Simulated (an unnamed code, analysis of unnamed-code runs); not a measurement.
# Li6Br3N (P2_1/c), nudged elastic band: V_Li hop (2.7 Å) (q = 0), part 4 of 4

Aim: the barrier of one jump in Li6Br3N (P2_1/c) at charge 0: V_Li hop (2.7 Å). The model is a cell of 40 host atoms with 1 Li taken out; Li is the atom that moves.

unnamed code; plane-wave PAW DFT, PBEsol; nudged elastic band between two relaxed defect structures.

So far, barrier backward (eV): step 4 (nudged elastic band, charge 0) 0.128.

## 5. Single point at the top of the path, PBEsol

A single point at the top of the band gives the levels near the gap and the populations there.

This step: plane-wave PAW DFT, PBEsol; single point of a defect supercell on a structure of the PBEsol path.

Input file q0_M1.top.probe/input.yaml:

```yaml
crystal:
  lattice:
    - [6.16672471, 6.29991558, -0.01161901]
    - [-6.16672471, 6.29991558, 0.01161901]
    - [-6.12768378, 0.0, 8.88140991]
  atoms:
    - { symbol: Li, position: [0.35783295, 0.07553201, 0.71326382] }
    - { symbol: Li, position: [0.87539779, 0.56890668, 0.70143141] }
    - { symbol: Li, position: [0.03551278, 0.79763312, 0.97843971] }
    - { symbol: Li, position: [0.55764383, 0.3080642, 0.97084961] }
    - { symbol: Li, position: [0.44816073, 0.68899799, 0.02953904] }
    - { symbol: Li, position: [0.95806811, 0.19667777, 0.02425048] }
    - { symbol: Li, position: [0.93991426, 0.7375209, 0.46060044] }
    - { symbol: Li, position: [0.03697897, 0.29098886, 0.51310806] }
    - { symbol: Li, position: [0.56365775, 0.76121924, 0.54701003] }
    - { symbol: Li, position: [0.31713321, 0.40942741, 0.03020163] }
    - { symbol: Li, position: [0.83555644, 0.91494517, 0.07871627] }
    - { symbol: Li, position: [0.34534953, 0.62389025, 0.79187255] }
    - { symbol: Li, position: [0.80373256, 0.1064536, 0.79666025] }
    - { symbol: Li, position: [0.3225254, 0.42731851, 0.56103438] }
    - { symbol: Li, position: [0.81985964, 0.91661394, 0.57901949] }
    - { symbol: Li, position: [0.29772095, 0.34809495, 0.33433389] }
    - { symbol: Li, position: [0.62876247, 0.93549096, 0.30517815] }
    - { symbol: Li, position: [0.17661255, 0.8954948, 0.1956443] }
    - { symbol: Li, position: [0.66398342, 0.38021857, 0.20950219] }
    - { symbol: Li, position: [0.14757863, 0.07855586, 0.91410372] }
    - { symbol: Li, position: [0.68312598, 0.58624386, 0.95684777] }
    - { symbol: Li, position: [0.18275608, 0.07592647, 0.42974975] }
    - { symbol: Li, position: [0.68520364, 0.58768564, 0.42655464] }
    - { symbol: Br, position: [0.35172698, 0.12347892, 0.25155741] }
    - { symbol: Br, position: [0.8756398, 0.59885999, 0.27071603] }
    - { symbol: Br, position: [0.14413018, 0.38629487, 0.74107031] }
    - { symbol: Br, position: [0.61289984, 0.88748575, 0.7405658] }
    - { symbol: Br, position: [0.1435544, 0.88100388, 0.76356658] }
    - { symbol: Br, position: [0.63099977, 0.38696338, 0.74830788] }
    - { symbol: Br, position: [0.36910853, 0.63180341, 0.24625639] }
    - { symbol: Br, position: [0.86645464, 0.11637426, 0.24605801] }
    - { symbol: Br, position: [-0.00073747, 0.50339658, -0.00941329] }
    - { symbol: Br, position: [0.50316558, -0.00036874, 0.00779293] }
    - { symbol: Br, position: [0.24766016, 0.75364284, 0.49603653] }
    - { symbol: Br, position: [0.74911978, 0.24378856, 0.50393327] }
    - { symbol: "N", position: [0.24813484, 0.24695114, 0.50347095] }
    - { symbol: "N", position: [0.75196938, 0.75249985, 0.50342013] }
    - { symbol: "N", position: [-0.00861973, -0.00060619, -0.00340315] }
    - { symbol: "N", position: [0.50282142, 0.49801186, 0.00073323] }
basis:
  ecutwfc: 420
  xc_grid: 2
hamiltonian:
  xc: pbesol
kpoints:
  mp_grid: { grid: [1, 1, 1], shift: [0.25, 0.25, 0.25] }
magnetization:
  spin_polarized: true
  initial_magnetization: 1
  spin_locking: { lock_magnetization: hard }
scf:
  occupations: { method: fixed }
  max_iter: 60
output:
  forces: true
  eigenvalues: true
  eigenstates: { localisation: true }
  populations: true
  write_density: true
  write_potential: true
  volumetric_format: npy
  elf: true
checkpoint:
  write: "../q0_M1.top.probe.run"
  compress: false
  write_wavefunctions: false
  write_every: 100000
```

On the command line:

```console
> dft run input.yaml --threads 4 --pin off --max-ram 7536MiB --backend cpu --events-out ev --progress --plain --runs-dir out
```

Numbers of over 12 decimals in the logs are rounded to 6 here.

The program printed:

```text
[...]
Crystal: 39 atoms, lattice volume = 689.186 Å³
Basis set: ecut = 420 eV, 13477 PW (Γ), exchange–correlation on 120×120×150 points (8 copies of the dense FFT grid, shifted against one another)
Bands: 126, of which v1, the nominal top of the filled ones, is band 87 counted from 1 (86 counted from 0)
Symmetry: 1 space group operations
[...]
k-points: 1
[...]
Starting moments: Σ|m| = 1 μB on 39 of 39 sites
[...]
SCF iter   1: F=—  HF=-39092.664651 eV  |F-HF|=—  |Δ(HF+E_count)|=         —  Δρ=4.06e-2 (↑3.76e-2 ↓4.06e-2)  dr2=1.01e2  dr2_m=1.10e-1  M=1.000 μB ∫|m|=1.019 μB  β_m=0.30  ethr=3.10e-3  ⟨swp⟩=6.0  Hψ=902  notcnv=0  defer=72
[...]
[... 1 atom left out ...]
  atom  32  Br    -0.00066042    -0.00084746    -0.00089662
  [... 2 atoms left out ...]
  atom  35  Br     0.00047038     0.00396492    -0.00322122
  atom  36  N      0.00093049    -0.00024213    -0.00029914
  [... 3 atoms left out ...]
  max |Σ_I F_I| component: 1.11e-5 eV/Å
--- Band table (eV) ---
[...]
--- Löwdin populations: 39 sites ---
  site symbol       q [e]    m [muB]
     0     Li      2.3581     0.0020
     1     Li      2.3724    -0.0004
  [... 5 atoms left out ...]
     7     Li      2.3518     0.0078
  [... 5 atoms left out ...]
    13     Li      2.3575    -0.0061
  [... 1 atom left out ...]
    15     Li      2.3469    -0.0051
  [... 5 atoms left out ...]
    21     Li      2.3576    -0.0058
  [... 1 atom left out ...]
    23     Br      7.5027     0.0042
  [... 5 atoms left out ...]
    29     Br      7.5019     0.0002
  [... 1 atom left out ...]
    31     Br      7.5123     0.0004
  [... 2 atoms left out ...]
    34     Br      7.5188     0.0001
    35      N      6.3302     0.8854
  [... 3 atoms left out ...]
  spilling = 0.011536 (of n_electrons = 173.000000)
[key lines of the parts left out:]
SCF converged after 15 iterations
Magnetization: 1.0000 μB (87.0000 up, 86.0000 down)
Free energy (F): -39062.101313 eV
Fermi energy:    3.136491 (↑ 3.114779, ↓ 3.136491) eV
```

It took 15 s on 4 threads of Arm Neoverse V2, shared host; peak memory 1.2 GiB; 60 s of CPU time.

This step gave:

| Property | Result |
| --- | --- |
| free energy | -39062.1013 eV |
| total moment | 1 μB |
| integral of the absolute spin density | 1.096 μB |
| spin contamination | 0.004482 |

From eigenstates.tsv, first k-point; energies on the run's zero. The participation number counts the atoms that a state is spread over, of 39; bands count from 0.

| spin | band | energy (eV) | occupation | participation | largest share on | share |
| --- | --- | --- | --- | --- | --- | --- |
| down | 80 | 2.977 | 1.00 | 6.8 | N39 | 0.31 |
| down | 81 | 2.997 | 1.00 | 7.1 | N37 | 0.29 |
| down | 82 | 3.039 | 1.00 | 7.1 | N37 | 0.25 |
| down | 83 | 3.082 | 1.00 | 8.0 | N37 | 0.22 |
| down | 84 | 3.098 | 1.00 | 6.1 | N39 | 0.35 |
| down | 85 | 3.136 | 1.00 | 6.1 | N37 | 0.34 |
| down | 86 | 3.431 | 0.00 | 2.5 | N36 | 0.63 |
| down | 87 | 6.360 | 0.00 | 38.1 | Li10 | 0.03 |
| down | 88 | 6.749 | 0.00 | 31.6 | Li3 | 0.05 |
| down | 89 | 6.887 | 0.00 | 33.6 | Li2 | 0.05 |
| down | 90 | 6.943 | 0.00 | 32.8 | Li19 | 0.05 |
| up | 81 | 2.953 | 1.00 | 7.1 | N39 | 0.25 |
| up | 82 | 2.977 | 1.00 | 7.3 | N38 | 0.26 |
| up | 83 | 3.023 | 1.00 | 7.1 | N39 | 0.26 |
| up | 84 | 3.069 | 1.00 | 7.4 | N37 | 0.26 |
| up | 85 | 3.085 | 1.00 | 5.8 | N39 | 0.36 |
| up | 86 | 3.115 | 1.00 | 7.0 | N37 | 0.27 |
| up | 87 | 6.342 | 0.00 | 38.1 | Li10 | 0.03 |
| up | 88 | 6.743 | 0.00 | 31.6 | Li6 | 0.05 |
| up | 89 | 6.877 | 0.00 | 33.8 | Li2 | 0.05 |
| up | 90 | 6.937 | 0.00 | 32.7 | Li19 | 0.05 |
| up | 91 | 7.073 | 0.00 | 24.6 | Li11 | 0.09 |

Under PBEsol at one point at (¼, ¼, ¼), the highest filled state is spin down, spread over 6 of 39 atoms, and the lowest empty one, 0.29 eV above it, is spin down, spread over 2 of 39 atoms.

Löwdin populations of the atoms near the centre, and their excess over far atoms of the same element, which can also hold differences between inequivalent host sites (the log counts sites from 0):

| atom | distance from the centre (Å) | electrons | excess |
| --- | --- | --- | --- |
| Li16 | 0.51 | 2.347 | -0.023 |
| N36 | 1.42 | 6.330 | -0.402 |
| Li14 | 2.33 | 2.357 | -0.013 |
| Li22 | 2.39 | 2.358 | -0.012 |
| Br30 | 2.74 | 7.502 | -0.002 |
| Br24 | 2.86 | 7.503 | -0.001 |
| Li8 | 3.04 | 2.352 | -0.018 |
| Li1 | 3.16 | 2.358 | -0.012 |

The largest moments in the atoms' spheres: N36 0.55, N37 0.02, Br25 0.02, Li8 0.02, Br27 0.02, N38 0.02 μB.

Spin density in the bc plane at fractional x = 0.290, through the centre, with atoms of Li and Br and N within 0.45 Å of it.

Ten even steps from '_' (-0.05 × 1e-1 e/Å³) to '@' (8.40 × 1e-1 e/Å³), each cell a mean:
```
__________________________________________________
__________________________________________________
__________________________________________________
__________________________________________________
__________________________________________________
__________________________________________________
__________________________________________________
__________________________________________________
__________________________________________________
________..________________________________________
______..--**::____________________________________
________::@@##..__________________________________
__________..::____________________________________
__________________________________________________
__________________________________________________
__________________________________________________
__________________________________________________
__________________________________________________
__________________________________________________
__________________________________________________
__________________________________________________
__________________________________________________
__________________________________________________
__________________________________________________
```
Columns run along b (8.8 Å), rows up along c (10.8 Å). Atoms in or near the plane, at fractional coordinates: Li at (0.41, 0.03), Li at (0.62, 0.79), Li at (0.43, 0.56), Li at (0.35, 0.33), Br at (0.75, 0.50), N at (0.25, 0.50).

Electrostatic potential energy in the bc plane at fractional x = 0.290, through the centre, with atoms of Li and Br and N within 0.45 Å of it. With pseudopotentials it is smooth inside the atoms' cores, unlike the true potential.

Ten even steps from '0' (-39 eV) to '9' (7 eV), each cell a mean:
```
9999999998657999999999999
9999999999999999999999999
9999999999999999999999999
9999999999999998999999999
9999999999999975689999999
9889999999999985468999999
8768999999999998678999999
8756899999999999999999999
9988999998899999999999999
9999889997568999755799999
9999613796325898400159999
9999700388645899500007999
8899975699988899840006999
9999999999999999997568999
9999998767999999999999999
9999998522689999999999999
9756899742489988899999999
8500279987789863368998999
9610038999999961016999999
9862138999999985126899999
9998889999999999878999999
9999999987889999999999999
9999999974368999999999999
9999999984236999999999999
```
Columns run along b (8.8 Å; values clipped at the 3rd and 97th percentile), rows up along c (10.8 Å). Atoms in or near the plane, at fractional coordinates: Li at (0.41, 0.03), Li at (0.62, 0.79), Li at (0.43, 0.56), Li at (0.35, 0.33), Br at (0.75, 0.50), N at (0.25, 0.50).

Valence density in the bc plane at fractional x = 0.290, through the centre, with atoms of Li and Br and N within 0.45 Å of it. It is the smooth field of the valence electrons, not physical close to the nuclei.

Ten steps, logarithmic in the rise over the least value, from '_' (0.0 e/Å³) to '@' (5.5 e/Å³), each cell a mean:
```
....______________..++++--..______________________
......______....................__................
..............::::::................::::----::....
..________..::------::..............::----==--::..
..________..::--====--::....::++==::..::--==----::
....________..::------::......++**==....::------::
..----..______..::::::::..____::--::____....::::..
..--==--......__..........____........____________
__..::------::........______..::------::..________
__..::==++++++--::--**++....::--++++++++--::______
__..::==**####**====%%@@++..::==********++==::____
____::--**##%%##++--++##++..::--++**++****++--..__
____..::==**####++--::..______::==++******++==::__
______..::--======--..________..::--++++++==--::..
............::==**==..__________....::------::....
::------::....**@@@@++....::::::::................
==++++++==--::--%%@@**::::--======--::..______..::
==********++--::::--::..::==++****++==::..____..::
--++********==--..____..::==++******++--::..____..
::==++******++--..______..::==++****++==::..______
__::--==++====--..________..::--==++==--::..______
____..::::::::::..::..________..::----::..________
____________..__::**%%++..________......__________
________________..**@@%%==________________________
```
Columns run along b (8.8 Å), rows up along c (10.8 Å). Atoms in or near the plane, at fractional coordinates: Li at (0.41, 0.03), Li at (0.62, 0.79), Li at (0.43, 0.56), Li at (0.35, 0.33), Br at (0.75, 0.50), N at (0.25, 0.50).

## 6. Summary of results

- barrier forward: 0.10 eV
- barrier backward: 0.13 eV
- end less start: -0.02 eV
- hop length: 2.56 Å
- band iterations, as the log counts them: 21

The top of the band lies 0.10 eV above the start and 0.13 eV above the end. With an assumed prefactor of 1e13 per second it gives one hop a second along this one path at about 40 K; whether such hops link up through the crystal wasn't checked. The order of the top as a saddle was not checked for all atoms, so a bent path could be lower. What this leaves open: one k-point off the zone centre stands for the whole zone; periodic copies of the defect are only 8.8 Å apart; PBEsol makes the gap too small and tends to spread out bound carriers.

[Logs are printed without paths, hosts, clocks, repeated set-up lines and the standing remarks that a program may print on its own settings, such as how far it seeks lower states.]

[Hosts, paths, dates, database ids (printed as entryN), source tags and the programs' standing remarks are cut or masked in the printed files.]
